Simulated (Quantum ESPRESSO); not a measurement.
# GaAs (F-43m): functionals and potentials for phonons, part 4 of 6

How much do the vibrations of GaAs (F-43m) move from one level of theory to another?

Quantum ESPRESSO 7.5; DFT LDA, scalar-relativistic, plane waves, PseudoDojo norm-conserving pseudopotentials.

So far, highest optical zone-centre mode (no LO-TO term) (cm⁻¹): step 7 (modes with the sum rule) 269; step 12 (PBE PseudoDojo norm-conserving, cell volume +8.0 %, cutoff 84 Ry) 253.

### 16. Hessian of the dispersion term, PBE+D3(BJ), GBRV ultrasoft

Level of this step: DFT PBE+D3(BJ), scalar-relativistic, plane waves, GBRV ultrasoft pseudopotentials (Quantum ESPRESSO).

The dispersion term is no part of the electronic response, so its second derivatives are made apart and read by ph.x.

Contents of d3hess.in:

```
&input
   prefix = 'x'
   outdir = './tmp'
   step = 0.001
/
```

On the command line:

```bash
$ d3hess.x -in d3hess.in > d3hess.out
```

The program printed:

```text
[banner, memory and clock lines left out]
Program d3hess v.7.5

     ./tmp/x.save/

     IMPORTANT: XC functional enforced from input :
     Exchange-correlation= PBE
                           (   1   4   3   4   0   0   0)
     Any further DFT definition will be discarded
     Please, verify this is what you really want

     G-vector sticks info

     Differentiation step:           0.001000000000
     DFT-D3 version:    4
     DFT-D3 threebody: F
     Using a general (and memory consuming) algorithm for any q

 |G(force)| =   1.0328765982811190E-002  supercell gradient
 |G(force)| =   1.7610319222533332E-008  supercell gradient for atoms in the unit cell
 |G(force)| =   1.7610319222533332E-008  unit cell gradient

     Number of images for CN:    7   7   7

     Number of images for VdW:   16  16  16

     DFT-D3 dispersion forces in the unit cell:
     atom    1 type  1   force =    -0.00000001    0.00000001    0.00000001
     atom    2 type  2   force =     0.00000001   -0.00000001   -0.00000001

     Number of cells replicated along each semiaxis:   16  16  16

     Number of cells used for Hessian allocations:   16  16  16
     Number of cells in the supercell (Hessian):     35937
     Number of atoms in the supercell (Hessian):     71874
     Hessian allocation dimensions:   1293732

     Three body terms in DFT-D3 disabled for Hessian calculation
     Displacement step:    1   1  -1

 |G(force)| =   1.2670487768620939E-002  supercell gradient
 |G(force)| =   4.3938068314776609E-008  supercell gradient for atoms in the unit cell
 |G(force)| =   4.3938068314776609E-008  unit cell gradient
     Displacement step:    1   1   1

 |G(force)| =   1.2670358510272036E-002  supercell gradient
 |G(force)| =   5.5696464454311138E-008  supercell gradient for atoms in the unit cell
 |G(force)| =   5.5696464454311138E-008  unit cell gradient
 |H(unit cell)| =   8.7894500033932769E-008
     Displacement step:    1   2  -1

 |G(force)| =   1.2670358510272190E-002  supercell gradient
 |G(force)| =   5.5696464457243923E-008  supercell gradient for atoms in the unit cell
 |G(force)| =   5.5696464457243923E-008  unit cell gradient
     Displacement step:    1   2   1

 |G(force)| =   1.2670487768621190E-002  supercell gradient
 |G(force)| =   4.3938068313781974E-008  supercell gradient for atoms in the unit cell
 |G(force)| =   4.3938068313781974E-008  unit cell gradient
 |H(unit cell)| =   8.7894500035181480E-008
     Displacement step:    1   3  -1

 |G(force)| =   1.2670358510272272E-002  supercell gradient
 |G(force)| =   5.5696464454516404E-008  supercell gradient for atoms in the unit cell
 |G(force)| =   5.5696464454516404E-008  unit cell gradient
     Displacement step:    1   3   1

 |G(force)| =   1.2670487768621107E-002  supercell gradient
 |G(force)| =   4.3938068314898588E-008  supercell gradient for atoms in the unit cell
 |G(force)| =   4.3938068314898588E-008  unit cell gradient
 |H(unit cell)| =   8.7894500034641947E-008
     Displacement step:    2   1  -1

 |G(force)| =   1.0328455869413158E-002  supercell gradient
 |G(force)| =   7.9920585961737919E-008  supercell gradient for atoms in the unit cell
 |G(force)| =   7.9920585961737919E-008  unit cell gradient
     Displacement step:    2   1   1

 |G(force)| =   1.0329176841966586E-002  supercell gradient
 |G(force)| =   5.6421969520535681E-008  supercell gradient for atoms in the unit cell
 |G(force)| =   5.6421969520535681E-008  unit cell gradient
 |H(unit cell)| =   1.2460252274926338E-007
     Displacement step:    2   2  -1

 |G(force)| =   1.0329176841966530E-002  supercell gradient
 |G(force)| =   5.6421969520447662E-008  supercell gradient for atoms in the unit cell
 |G(force)| =   5.6421969520447662E-008  unit cell gradient
     Displacement step:    2   2   1

 |G(force)| =   1.0328455869413052E-002  supercell gradient
 |G(force)| =   7.9920585959595323E-008  supercell gradient for atoms in the unit cell
 |G(force)| =   7.9920585959595323E-008  unit cell gradient
 |H(unit cell)| =   1.2460252274884974E-007
     Displacement step:    2   3  -1

 |G(force)| =   1.0329176841966499E-002  supercell gradient
 |G(force)| =   5.6421969517686851E-008  supercell gradient for atoms in the unit cell
 |G(force)| =   5.6421969517686851E-008  unit cell gradient
     Displacement step:    2   3   1

 |G(force)| =   1.0328455869412978E-002  supercell gradient
 |G(force)| =   7.9920585957143877E-008  supercell gradient for atoms in the unit cell
 |G(force)| =   7.9920585957143877E-008  unit cell gradient
 |H(unit cell)| =   1.2460252274040771E-007

     Writing Hessian on file: ./tmp/x.hess
```

Elapsed: 2 s, on 1 thread of Arm Neoverse V1, shared host.

### 17. Zone-centre response, PBE+D3(BJ), GBRV ultrasoft

It starts from a fresh copy of the ground state of step 15.

Contents of ph.in:

```
phonons
&inputph
   prefix = 'x'
   outdir = './tmp'
   fildyn = 'g.dyn'
   tr2_ph = 1.0d-18
   epsil = .true.
/
0.000000000000 0.000000000000 0.000000000000
```

On the command line:

```bash
$ OMP_NUM_THREADS=1 mpirun -n 4 ph.x -nk 4 -in ph.in > ph.out
```

The program printed:

```text
[banners, grids, parts of the stress and lines that vanish by symmetry left out]
[banner, memory and clock lines left out]
Program PHONON v.7.5

[...]
Exchange-correlation= PBE
                           (   1   4   3   4   0   0   0)
[...]
kinetic-energy cut-off    =      45.0000  Ry
     charge density cut-off    =     270.0000  Ry
     convergence threshold     =      1.0E-18
[...]
Exchange-correlation= PBE
                           (   1   4   3   4   0   0   0)
[...]
q = (   0.0000000   0.0000000   0.0000000 )
     25 Sym.Ops. (with q -> -q+G )
     G cutoff =  788.0928  (  23289 G-vectors)     FFT grid: ( 40, 40, 40)
     G cutoff =  525.3952  (  12627 G-vectors)  smooth grid: ( 36, 36, 36)
     number of k points=    29
[...]
Mode symmetry, T_d (-43m)  point group:
[...]
Dielectric constant
[...]
End of electric fields calculation
          Dielectric constant in cartesian axis
[...]
Ey  (        0.00000        2.18005        0.00000 )
      Ez  (       -0.00000       -0.00000        2.18005 )
           atom    2  As    Mean Z*:       -2.47294
      Ex  (       -2.47294       -0.00000        0.00000 )
      Ey  (       -0.00000       -2.47294        0.00000 )
      Ez  (        0.00000        0.00000       -2.47294 )
          Effective charges Sum: Mean:       -0.29288
[...]
Effective charges (d Force / dE) in cartesian axis with asr applied:
           atom    1  Ga    Mean Z*:        2.32650
[...]
atom    2  As    Mean Z*:       -2.32650
[...]
q = (    0.000000000   0.000000000   0.000000000 )
[...]
freq (    1) =      -0.057993 [THz] =      -1.934445 [cm-1]
     freq (    2) =      -0.057993 [THz] =      -1.934445 [cm-1]
     freq (    3) =      -0.057993 [THz] =      -1.934445 [cm-1]
     freq (    4) =       7.929219 [THz] =     264.490267 [cm-1]
     freq (    5) =       7.929219 [THz] =     264.490267 [cm-1]
     freq (    6) =       7.929219 [THz] =     264.490267 [cm-1]
[...]
Mode symmetry, T_d (-43m)  point group:
     freq (   1-   3) =         -1.9  [cm-1]   --> T_2  G_15 P_4   I+R
     freq (   4-   6) =        264.5  [cm-1]   --> T_2  G_15 P_4   I+R
```

The job ended after 2.9 min (4 MPI ranks).

Read from the output:

* miss of the charge sum rule: 0.2929 e
* largest acoustic frequency at the zone centre before the sum rule: -1.93 cm⁻¹
* highest optical zone-centre mode (no LO-TO term): 264.5 cm⁻¹
* lowest optical zone-centre mode: 264.5 cm⁻¹
* mean high-frequency dielectric constant: 38.07
* largest Born charge in size (third of the trace): 2.473 e

Born charge (rows field, columns displacement), before the sum rule (e), principal values of the symmetric part by kind of site:

| atom | atoms with these values | low | middle | high | mean |
| --- | --- | --- | --- | --- | --- |
| Ga1 | 1 | 2.18 | 2.18 | 2.18 | 2.18 |
| As2 | 1 | -2.47 | -2.47 | -2.47 | -2.47 |

In full for As2:

```
-2.47  0.00  0.00
 0.00 -2.47  0.00
 0.00  0.00 -2.47
```

The acoustic modes at Γ come out as far as 1.9 cm⁻¹ from zero, where they should vanish, a small numerical error; the Born charges miss their sum rule by 0.29 e, too much: mesh or cutoff is short for the field response.

### 18. Modes with the sum rule, PBE+D3(BJ), GBRV ultrasoft

Contents of dynmat.in:

```
&input
   fildyn = 'g.dyn'
   asr = 'simple'
   fileig = 'dynmat.eig'
   lperm = .true.
/
```

On the command line:

```bash
$ dynmat.x -in dynmat.in > dynmat.out
```

The program printed:

```text
[banners, grids, parts of the stress and lines that vanish by symmetry left out]
[banner, memory and clock lines left out]
Program DYNMAT v.7.5

     Reading Dynamical Matrix from file g.dyn
     ...Force constants read
     ...epsilon and Z* read
     A direction for q was not specified:TO-LO splitting will be absent

     Polarizability (A^3 units)
     multiply by 0.074863 for Clausius-Mossotti correction
       135.193756    0.000000    0.000000
         0.000000  135.193756    0.000000
[...]
IR activities are in (D/A)^2/amu units

# mode   [cm-1]    [THz]      IR
    1     -0.00   -0.0000    0.0000
    2     -0.00   -0.0000    0.0000
    3     -0.00   -0.0000    0.0000
    4    264.50    7.9294    3.4577
    5    264.50    7.9294    3.4577
    6    264.50    7.9294    3.4577

Electronic dielectric permittivity tensor (relative, adimensional)
[...]
... with zone-center polar mode contributions
[...]
0.000000   40.373836    0.000000
         0.000000    0.000000   40.373836
```

Elapsed: 0.45 s, on 1 thread.

This step gave:

- mean static dielectric constant: 40.37

Unit eigenvectors of the mass-weighted matrix after the sum rule; no LO-TO term. The modes at Γ (shares of kinetic energy by element, %):

| mode | frequency (cm⁻¹) | symmetry | Ga % | As % |
| --- | --- | --- | --- | --- |
| 1 | 0.0 | acoustic | 48 | 52 |
| 2 | 0.0 | acoustic | 48 | 52 |
| 3 | 0.0 | acoustic | 48 | 52 |
| 4 | 264.5 | T2 | 52 | 48 |
| 5 | 264.5 | T2 | 52 | 48 |
| 6 | 264.5 | T2 | 52 | 48 |

With PBE+D3(BJ) and GBRV ultrasoft the highest optical mode lies at 264 cm⁻¹, -1.8 % from the first level, in a cell 4.3 % larger.

### 19. Check by a frozen phonon, PBE+D3(BJ), GBRV ultrasoft

The atoms are moved along one mode, by 0.015 Å at most in any Cartesian component, and the restoring forces give its frequency without the response code: a check of the response kernel of this functional.

Contents of frozen.in:

```
&control
   calculation = 'scf'
   prefix = 'x'
   outdir = './tmp'
   pseudo_dir = './pseudo'
   tprnfor = .true.
/
&system
   ibrav = 2
   celldm(1) = 10.73461945
   nat = 2
   ntyp = 2
   ecutwfc = 45.0
   ecutrho = 270.0
   occupations = 'fixed'
   nbnd = 14
   vdw_corr = 'grimme-d3'
   dftd3_version = 4
   dftd3_threebody = .false.
/
&electrons
   conv_thr = 1.0d-11
   mixing_beta = 0.7
   electron_maxstep = 100
/
ATOMIC_SPECIES
 Ga     69.7230  Ga.upf
 As     74.9216  As.upf
ATOMIC_POSITIONS crystal
 Ga    -0.002640605   0.002640605  -0.002640605
 As     0.252457444   0.247542556   0.252457444
K_POINTS automatic
 8 8 8 0 0 0
```

On the command line:

```bash
$ OMP_NUM_THREADS=1 mpirun -n 4 pw.x -nk 4 -in frozen.in > frozen.out
```

The program printed:

```text
[banners, grids, parts of the stress and lines that vanish by symmetry left out]
[banner, memory and clock lines left out]
Program PWSCF v.7.5

[...]
kinetic-energy cutoff     =      45.0000  Ry
     charge density cutoff     =     270.0000  Ry
     scf convergence threshold =      1.0E-11
[...]
Exchange-correlation= SLA  PW   PBE  PBE
                           (   1   4   3   4   0   0   0)
[...]
4 Sym. Ops. (no inversion) found
[...]
number of k points=    95
[...]
c_bands:  1 eigenvalues not converged
[...]
End of self-consistent calculation
[...]
highest occupied, lowest unoccupied level (ev):     7.1946    7.5265
!    total energy              =    -455.71176293 Ry
[...]
convergence has been achieved in  15 iterations
[...]
atom    1 type  1   force =    -0.01045746    0.00000000    0.00000000
     atom    2 type  2   force =     0.01045746    0.00000000    0.00000000
     Total force =     0.014789     Total SCF correction =     0.000000

     XML data file, charge density, pseudopotentials, collected wavefunctions
```

Run time: 20 s. Hardware: 4 MPI ranks; 79 s of CPU time.

Numbers from this step:

| Item | Value |
| --- | --- |
| gap on the k-mesh | 0.3319 eV |
| frequency from the forces | 264.4 cm⁻¹ |
| frequency from linear response | 264.5 cm⁻¹ |

The forces give 264.4 cm⁻¹ against 264.5 cm⁻¹ from linear response after the sum rule.

### 20. Relaxation, Wu-Cohen GGA, GBRV ultrasoft

The potential files stay those of the level before; they were made for another functional, which input_dft overrides.

This step: DFT Wu-Cohen GGA, scalar-relativistic, plane waves, GBRV ultrasoft pseudopotentials (Quantum ESPRESSO 7.5).

Contents of relax.in:

```
&control
   calculation = 'vc-relax'
   prefix = 'x'
   outdir = './tmp'
   pseudo_dir = './pseudo'
   tprnfor = .true.
   tstress = .true.
   forc_conv_thr = 2.0d-05
   etot_conv_thr = 1.0d-07
   nstep = 40
/
&system
   ibrav = 2
   celldm(1) = 10.58355718
   nat = 2
   ntyp = 2
   ecutwfc = 54
   ecutrho = 324.0
   input_dft = 'wc'
   occupations = 'fixed'
   nbnd = 14
/
&electrons
   conv_thr = 1.0d-11
   mixing_beta = 0.7
   electron_maxstep = 100
/
&ions
/
&cell
   press_conv_thr = 0.2
/
ATOMIC_SPECIES
 Ga     69.7230  Ga.upf
 As     74.9216  As.upf
ATOMIC_POSITIONS crystal
 Ga     0.000000000   0.000000000   0.000000000
 As     0.250000000   0.250000000   0.250000000
K_POINTS automatic
 8 8 8 0 0 0
```

On the command line:

```bash
$ OMP_NUM_THREADS=1 mpirun -n 4 pw.x -nk 4 -in relax.in > relax.out
```

The program printed:

```text
[banners, grids, parts of the stress and lines that vanish by symmetry left out]
[banner, memory and clock lines left out]
Program PWSCF v.7.5

[...]
Exchange-correlation= WC
                           (   1   4  11   4   0   0   0)
[...]
kinetic-energy cutoff     =      54.0000  Ry
     charge density cutoff     =     324.0000  Ry
     scf convergence threshold =      1.0E-11
[...]
energy convergence thresh.=      1.0E-07
     force convergence thresh. =      2.0E-05
     press convergence thresh. =      2.0E-01
     Exchange-correlation= WC
                           (   1   4  11   4   0   0   0)
[...]
24 Sym. Ops. (no inversion) found
[...]
number of k points=    29
[...]
End of self-consistent calculation
[...]
highest occupied, lowest unoccupied level (ev):     7.5059    8.1055
!    total energy              =    -455.29725048 Ry
[...]
scf convergence threshold =      1.0E-13
[...]
press convergence thresh. =      2.0E-01
     Exchange-correlation= WC
                           (   1   4  11   4   0   0   0)
[...]
24 Sym. Ops. (no inversion) found
[...]
number of k points=    29
[...]
c_bands:  1 eigenvalues not converged
[...]
c_bands:  1 eigenvalues not converged
[...]
End of self-consistent calculation
[...]
highest occupied, lowest unoccupied level (ev):     7.0495    7.3833
!    total energy              =    -455.29824820 Ry
[...]
convergence has been achieved in  22 iterations
[...]
atom    1 type  1   force =     0.00000000   -0.00000000    0.00000000
     atom    2 type  2   force =     0.00000000    0.00000000    0.00000000
     Total force =     0.000000     Total SCF correction =     0.000000
[...]
total   stress  (Ry/bohr**3)                   (kbar)     P=        0.15
[...]
XML data file, charge density, pseudopotentials, collected wavefunctions
```

It took 41 s on 4 MPI ranks.

Step by step:

| step | energy less that of the first step (eV) | largest force (eV/Å) | pressure (GPa) | volume (Å³) |
| --- | --- | --- | --- | --- |
| 1 | 0.0000 | 0.0000 | 2.70 | 43.92 |
| 2 | -0.0081 | 0.0000 | 1.60 | 44.52 |
| 3 | -0.0125 | 0.0000 | 0.48 | 45.20 |
| 4 | -0.0129 | 0.0000 | 0.02 | 45.49 |
| 5 | -0.0129 | 0.0000 | 0.00 | 45.50 |
| 6 | -0.0136 | 0.0000 | 0.01 | 45.50 |

| conventional cell, symmetrised | before | after | change |
| --- | --- | --- | --- |
| a (Å) | 5.601 | 5.667 | +1.2 % |
| b (Å) | 5.601 | 5.667 | +1.2 % |
| c (Å) | 5.601 | 5.667 | +1.2 % |
| volume (Å³/atom) | 21.96 | 22.75 | +3.6 % |

Final coordinates:

```
CELL_PARAMETERS angstrom
-2.83354 0.00000 2.83354
0.00000 2.83354 2.83354
-2.83354 2.83354 0.00000
ATOMIC_POSITIONS crystal
Ga 0.00000 0.00000 0.00000
As 0.25000 0.25000 0.25000
```

Read from the output:

* volume per atom: 22.75 Å³
* pressure: 0.015 GPa
* gap on the k-mesh: 0.3338 eV

The volume changes by +3.6 % from the cell with which this run began.

### 21. Self-consistent run for the response, Wu-Cohen GGA, GBRV ultrasoft

Contents of scf.in:

```
&control
   calculation = 'scf'
   prefix = 'x'
   outdir = './tmp'
   pseudo_dir = './pseudo'
   tprnfor = .true.
   tstress = .true.
/
&system
   ibrav = 2
   celldm(1) = 10.70923508
   nat = 2
   ntyp = 2
   ecutwfc = 45.0
   ecutrho = 270.0
   input_dft = 'wc'
   occupations = 'fixed'
   nbnd = 14
/
&electrons
   conv_thr = 1.0d-12
   mixing_beta = 0.7
   electron_maxstep = 100
/
ATOMIC_SPECIES
 Ga     69.7230  Ga.upf
 As     74.9216  As.upf
ATOMIC_POSITIONS crystal
 Ga     0.000000000   0.000000000   0.000000000
 As     0.250000000   0.250000000   0.250000000
K_POINTS automatic
 8 8 8 0 0 0
```

On the command line:

```bash
$ OMP_NUM_THREADS=1 mpirun -n 4 pw.x -nk 4 -in scf.in > scf.out
```

The program printed:

```text
[banners, grids, parts of the stress and lines that vanish by symmetry left out]
[banner, memory and clock lines left out]
Program PWSCF v.7.5

[...]
Exchange-correlation= WC
                           (   1   4  11   4   0   0   0)
[...]
kinetic-energy cutoff     =      45.0000  Ry
     charge density cutoff     =     270.0000  Ry
     scf convergence threshold =      1.0E-12
[...]
Exchange-correlation= WC
                           (   1   4  11   4   0   0   0)
[...]
24 Sym. Ops. (no inversion) found
[...]
number of k points=    29
[...]
End of self-consistent calculation
[...]
highest occupied, lowest unoccupied level (ev):     7.0500    7.3835
!    total energy              =    -455.29705667 Ry
[...]
convergence has been achieved in  15 iterations
[...]
atom    1 type  1   force =     0.00000000    0.00000000   -0.00000000
     atom    2 type  2   force =    -0.00000000   -0.00000000    0.00000000
     Total force =     0.000000     Total SCF correction =     0.000000
[...]
total   stress  (Ry/bohr**3)                   (kbar)     P=       -3.37
[...]
XML data file, charge density, pseudopotentials, collected wavefunctions
```

Elapsed: 8.5 s, on 4 MPI ranks.

Numbers from this step:

```
pressure          : -0.337 GPa
gap on the k-mesh : 0.3335 eV
```

(Part 4 of 6 ends here.)

[Host names and launcher messages were left out of these logs when they were recorded.]

[Logs are printed without paths, hosts, clocks, repeated set-up lines and the standing remarks that a program may print on its own settings, such as how far it seeks lower states.]

[Hosts, paths, dates, database ids (printed as entryN), source tags and the programs' standing remarks are cut or masked in the printed files.]
